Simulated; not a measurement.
Entries from a set of simulations; values are calculated unless marked as measured.

### YbP (Fm-3m): from the cell to its phonons

Symmetry: Fm-3m, No. 225, cubic system. The conventional cell has a = 5.606 Å, b = 5.606 Å, c = 5.606 Å, α = 90.00°, β = 90.00°, γ = 90.00°. Yb has 6 P at 2.80 Å nearest. P has 6 Yb at 2.80 Å nearest. Farther neighbours are not listed.

```
Yb P
1.0
     0.00000    2.80300    2.80300
     2.80300    0.00000    2.80300
     2.80300    2.80300    0.00000
Yb P
1 1
Direct
  0.50000 0.50000 0.50000
  0.00000 0.00000 0.00000
```

```
method                                                  : DFT PBEsol+U, scalar-relativistic, plane waves, PAW
program                                                 : unnamed code
settings of one run                                     : cutoff 420 eV, 16×16×16 k-mesh, 4×4×4 q-mesh, Methfessel-Paxton occupations, smearing width 0.2 eV, U eff Yb: 6.0 eV, Hubbard terms Yb f U_eff 6 eV
cost                                                    : 4 runs, 6 min in all on 8 threads of Intel Xeon 6975P-C (Granite Rapids), shared host (the runs of this entry)
notes                                                   : The program’s warnings: eigensolver not converged and filled band counts differ across k points. With no gap, or one that is small against the smearing, the frequencies hang on the k mesh and the smearing, most of all near Kohn anomalies. The phonon runs are without spin polarisation, although the cell has an odd electron count. Spin-orbit coupling is left out, which can matter for the heavy elements here. A phonon run warned that its eigensolver left some bands unconverged in a pass. These are harmonic frequencies at zero temperature: anharmonic shifts, linewidths and thermal expansion are left out.
space group after relaxation (within 0.01 Å)            : Fm-3m
volume per atom                                         : 22.0 Å³
electronic character                                    : no gap on this mesh
highest optical mode at the zone centre (no LO-TO term) : 247 cm⁻¹
lowest optical zone-centre mode                         : 247 cm⁻¹
lowest mode on the q mesh (acoustic modes at Γ apart)   : 40.9 cm⁻¹
highest frequency on the path or at a solved wavevector : 247 cm⁻¹
zero-point energy per atom                              : 27.9 meV
heat capacity at 300 K                                  : 23.7 J/(mol atoms K)
vibrational entropy at 300 K                            : 37.2 J/(mol atoms K)
Debye temperature (second moment)                       : 308 K
imaginary modes on the 4×4×4 q mesh                     : none
```

The structure is a minimum as far as tested: no mode is imaginary at the 8 irreducible wavevectors of the 4×4×4 mesh, and the softest away from the acoustic zeros lies at 41 cm⁻¹. The optical modes at Γ form one degenerate level at 247 cm⁻¹.

[Logs are printed without paths, hosts, clocks, repeated set-up lines and the standing remarks that a program may print on its own settings, such as how far it seeks lower states.]

[Hosts, paths, dates, database ids (printed as entryN), source tags and the programs' standing remarks are cut or masked in the printed files.]
